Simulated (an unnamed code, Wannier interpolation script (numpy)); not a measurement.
# Strain and the Hall conductivities of MnO, part 2 of 2

Aim: follow the Hall conductivities of MnO as the cell is strained.

unnamed code; PBE, plane waves, spinors with spin–orbit coupling; Wannier interpolation.

So far. Step 4 (Sums over the zone): On the meshes from coarse to fine the Hall conductivity along the spin axis at 200 K reads 74, 59 and 62 S/cm. The last step changes it by about 5 %. Step 5 (The state with spin–orbit coupling, the unnamed code): The run ends ferromagnetic, in the typed pattern.

## Step 6: Wannier functions

Level of this step: PBE plane-wave DFT on spinors with spin-orbit coupling, norm-conserving fully relativistic potentials; Wannier functions (unnamed code).

The Wannier step is made anew for this run.

Trial orbitals: Mn 4s, Mn 3d, O 2s and O 2p (20 spinor functions). The windows are counted from the Fermi energy of the run before: outer to 12.3 eV above it, frozen to 2.8 eV.

input.yaml reads:

```yaml
crystal:
  lattice:
    - [2.971647, -1.73441311, 0.04221591]
    - [2.971647, 1.73441311, 0.04221591]
    - [-1.9449362, 0.0, 2.7541031]
  atoms:
    - { symbol: Mn, position: [0.500199, 0.500199, 0.500665], spin: 4.5, spin_axis: [-0.57685413, 0.0, 0.81684718] }
    - { symbol: O, position: [0.7498025, 0.7498025, 0.249336] }
kpoints:
  mp_grid: { grid: [7, 7, 8] }
scf:
  occupations: { method: fermi_dirac, width: 0.05 }
  n_extra_bands: 9
  max_iter: 120
hamiltonian:
  xc: pbe
  pseudopotentials: { kind: nc_fr }
magnetization:
  noncollinear: true
  spin_orbit: true
basis:
  ecutwfc: 1040.0
checkpoint:
  read: ck
  post_process_only: true
output:
  wannier:
    kmesh: [5, 5, 5]
    projections:
      - { species: Mn, l: s, shell: 4 }
      - { species: Mn, l: d, shell: 3 }
      - { species: O, l: s, shell: 2 }
      - { species: O, l: p, shell: 2 }
    seedname: w
    disentanglement: { window: [-9.99, 21.65], frozen_window: [-9.99, 12.14] }
```

Started as:

```sh
> dft run input.yaml --threads 2 --pin off --max-ram 5120MiB --backend cpu --events-out ev --progress --plain --runs-dir out
```

Numbers of over 12 decimals in the logs are rounded to 6 here.

Output:

```text
[...]
Crystal: 2 atoms, lattice volume = 28.674 Å³
Basis set: ecut = 1040 eV, 2173 PW (Γ)
Bands: 30, of which v1, the nominal top of the filled ones, is band 21 counted from 1 (20 counted from 0)
Symmetry: 1 space group operations + 1 with time reversal
[...]
k-points: 203 of 392 (time reversal used)
Projection manifold: j_resolved (fully-relativistic pseudo-atomic orbitals)
[...]
--- Band table (eV; the first three rows and the last of 203) ---
  k-point 0: bands = [... 17 lower, 6.6129, 8.0237, 9.2843, 9.3042, 9.3665, 9.3872, 11.1442, 11.1944, ... 5 higher]
  k-point 1: bands = [... 17 lower, 6.5880, 8.3084, 9.2040, 9.2430, 9.4014, 9.9936, 11.1038, 11.1342, ... 5 higher]
  k-point 2: bands = [... 17 lower, 6.5843, 7.9380, 8.9569, 9.0142, 10.4616, 11.0375, 11.0740, 11.1478, ... 5 higher]
  k-point 202: bands = [... 17 lower, 6.7446, 7.0164, 7.7254, 8.2650, 10.2575, 10.9743, 11.4594, 11.9862, ... 5 higher]
[key lines of the parts left out:]
Magnetization: |M| = 4.9966 μB,  M = (-2.8823, +0.0000, +4.0814) μB
Free energy (F): -3413.738810 eV
Fermi energy:    9.351838 eV
```

Wall time 1.9 min (2 threads of Arm Neoverse V1, shared host); peak memory 0.74 GiB; 3.7 min of CPU time.

The run warns that some states missed the solver's threshold; the test on the path below shows whether that reached the model.

The run wrote the overlaps, projections and energies for the next step.

## Step 7: Interpolation on dense meshes

The script again builds its own model from the overlaps and sums it.

berry.in reads:

```
seed = w
model = projections
fermi_energy = 9.35184
temperature = 200
threads = 2
electrons = 13
moments = -2.420 0.000 3.427  -0.406 0.000 0.575
meshes = 15 15 15  30 30 30  45 45 45
reduce_mesh = true
outer_window = -9.99 20.76
frozen_window = -9.99 12.35
subspace_iterations = 15
spread_steps = 150
start = atomic
broadening = 0.1
plane = -0.5 -0.5 -0.0  1 0 0  0 1 0
plane_points = 61
node_window = 0.2
node_mesh = 14
tight_binding_limit = true
bands_file = bands.tsv
path = 0 0 0  -0.37511184 0.37511184 0  0.37511184 0.62488816 -0  0.5 0.5 -0  0 0 0  0.5 0.5 -0.5
check_window = 1.5
```

Started as:

```sh
> python berry.py berry.in
```

Output:

```text
Wannier interpolation of Berry-phase quantities

 bands 34, functions 20, k-points 125 (5 5 5), neighbours 10
 states in the outer window: 20 to 25; frozen: 17 to 19
 subspace: Omega_I = 15.8124 A^2 after 15 iterations; least singular value of the projections 4.07e-01; spread descent 150 steps; share on the trial orbitals 0.9873
 total spread 18.3553 A^2
   n      centre (A)                     spread (A^2)
   1    1.8628    0.0000    1.3792     3.3394
   2    1.6310    0.0000    1.5139     2.0961
   3    1.9895    0.0000    1.3490     0.5961
   4    1.9899    0.0000    1.0911     1.6034
   5    2.0112    0.0000    1.4510     0.5870
   6    2.0551    0.0000    1.4640     0.7954
[...]
sums are averaged over 2 operations of the point group (1 with time reversal)
 Fermi level of the model for 13 electrons at 200 K: 9.3395 eV (-12 meV from the typed one)

 bands on the path within 1.5 eV of the Fermi level: miss against the run's own, r.m.s. 56.8 meV, largest 348 meV (446 levels)
 model ready after 13 s

 anomalous Hall conductivity at the Fermi level (S/cm)
   mesh            T = 0: yz          zx          xy    |  T: yz          zx          xy       seconds   points summed
   15   15   15         -5.5         0.0        11.1  |       -12.4         0.0        16.4       1.4      3375
   30   30   30        105.4         0.0        81.0  |       -59.0         0.0       -24.9       5.2     14250
   45   45   45         21.7         0.0        16.6  |         5.6         0.0        20.4      16.6     46125
 mesh 15 15 15: spin Hall z:xy x:yz y:zx      -5.8      -6.1      -2.6; orbital    -456.8    -352.2    -428.3; Nernst  -0.164   0.000   0.228
 mesh 30 30 30: spin Hall z:xy x:yz y:zx      -4.4      -6.4      -1.7; orbital    -453.9    -366.7    -391.6; Nernst  -0.446   0.000  -0.094
 mesh 45 45 45: spin Hall z:xy x:yz y:zx      -5.3      -4.6      -1.9; orbital    -465.2    -404.4    -418.2; Nernst  -0.083   0.000   0.179
 without the off-diagonal position elements, mesh 30 30 30, at T:       -59.0         0.0       -24.9
 largest part removed by the averaging on the shifted mesh 15 15 15 (noise of model and mesh): ahc 1, shc 3, ohc 39

 at the Fermi level, T = 200 K: states below 13.000, density of states 0.074 /eV a cell
 anomalous Nernst conductivity yz zx xy (A/(m K)):    -0.083     0.000     0.179
 plasma energies xx yy zz (eV):    0.280    0.183    0.278
 spin moment of the model (muB):   -2.852    0.000    4.039
 orbital moment about the atoms (muB):  -0.0018   0.0000   0.0025
 spin Hall conductivity ((hbar/e) S/cm); rows current, columns field
   x         0.0        4.2        0.0
            -1.0        0.0       -4.6
             0.0        1.2        0.0
   y        -1.3        0.0        0.7
             0.0       -2.7        0.0
            -1.9        0.0        1.7
   z         0.0       -5.3        0.0
             7.6        0.0        1.1
             0.0       -3.4        0.0
 orbital (atom-centred) Hall conductivity ((hbar/e) S/cm); rows current, columns field
   x         0.0       42.9        0.0
           -76.4        0.0     -404.4
             0.0      529.0        0.0
   y       144.8        0.0      361.0
             0.0      -31.3        0.0
          -418.2        0.0      -78.1
   z         0.0     -465.2        0.0
           395.5        0.0       69.8
             0.0      -11.7        0.0
 Berry curvature dipole D_ab:   0.0000   0.0663   0.0000  -0.0580   0.0000  -0.0420   0.0000   0.1254   0.0000

[...]
curvature map on 61 x 61 points: largest |Omega| x y z (A^2)     2608.8     2142.3     1858.6

 touching points of neighbouring bands within 0.2 eV: 7 found (1 s; the search isn't exhaustive)
    k (fractional)              lower band  E-EF (eV)  Chern number
   0.0015  -0.0097   0.0196       14       0.047 line or unresolved
  -0.0668  -0.0555   0.0076       13       0.003 line or unresolved
   0.0371   0.0114  -0.1214       12      -0.116 line or unresolved
  -0.0765  -0.1010   0.1129       12      -0.107 line or unresolved
   0.0555   0.0668  -0.0076       13       0.003 line or unresolved
   0.0684   0.0548  -0.0071       13       0.003 line or unresolved
   0.1010   0.0765  -0.1130       12      -0.107 line or unresolved

 done after 42 s
```

Run time: 42 s. Hardware: 2 threads; peak memory 0.22 GiB.

The model misses the run's bands near the Fermi energy by more than 50 meV r.m.s. or 400 meV, so its sums are not taken as properties.

This step gave:

- least singular value of the projections: 0.4070
- miss along the path near the Fermi energy, r.m.s.: 0.05676 eV
- miss along the path near the Fermi energy, largest: 0.3478 eV

## Step 8: What came out

```yaml
comparison: none obtained
```

What this shows: Fewer than two runs gave values that stand (axial strain -0.020: the model missed its limits, axial strain +0.040: the model missed its limits, axial strain +0.080: the model missed its limits and volume strain +0.030: the model missed its limits), so the series gives no comparison.

[Logs and program files are shortened in this print: banners, set-up blocks, solver, clock and traceback lines can be left out without a mark of their own.]

[Logs are printed without paths, hosts, clocks, repeated set-up lines and the standing remarks that a program may print on its own settings, such as how far it seeks lower states.]

[Hosts, paths, dates, database ids (printed as entryN), source tags and the programs' standing remarks are cut or masked in the printed files.]

[Where a cell is said to come from a database of computed structures, the database is the Materials Project.]

[Lattice constants of own cells that a recipe calls measured were typed without a cited source.]
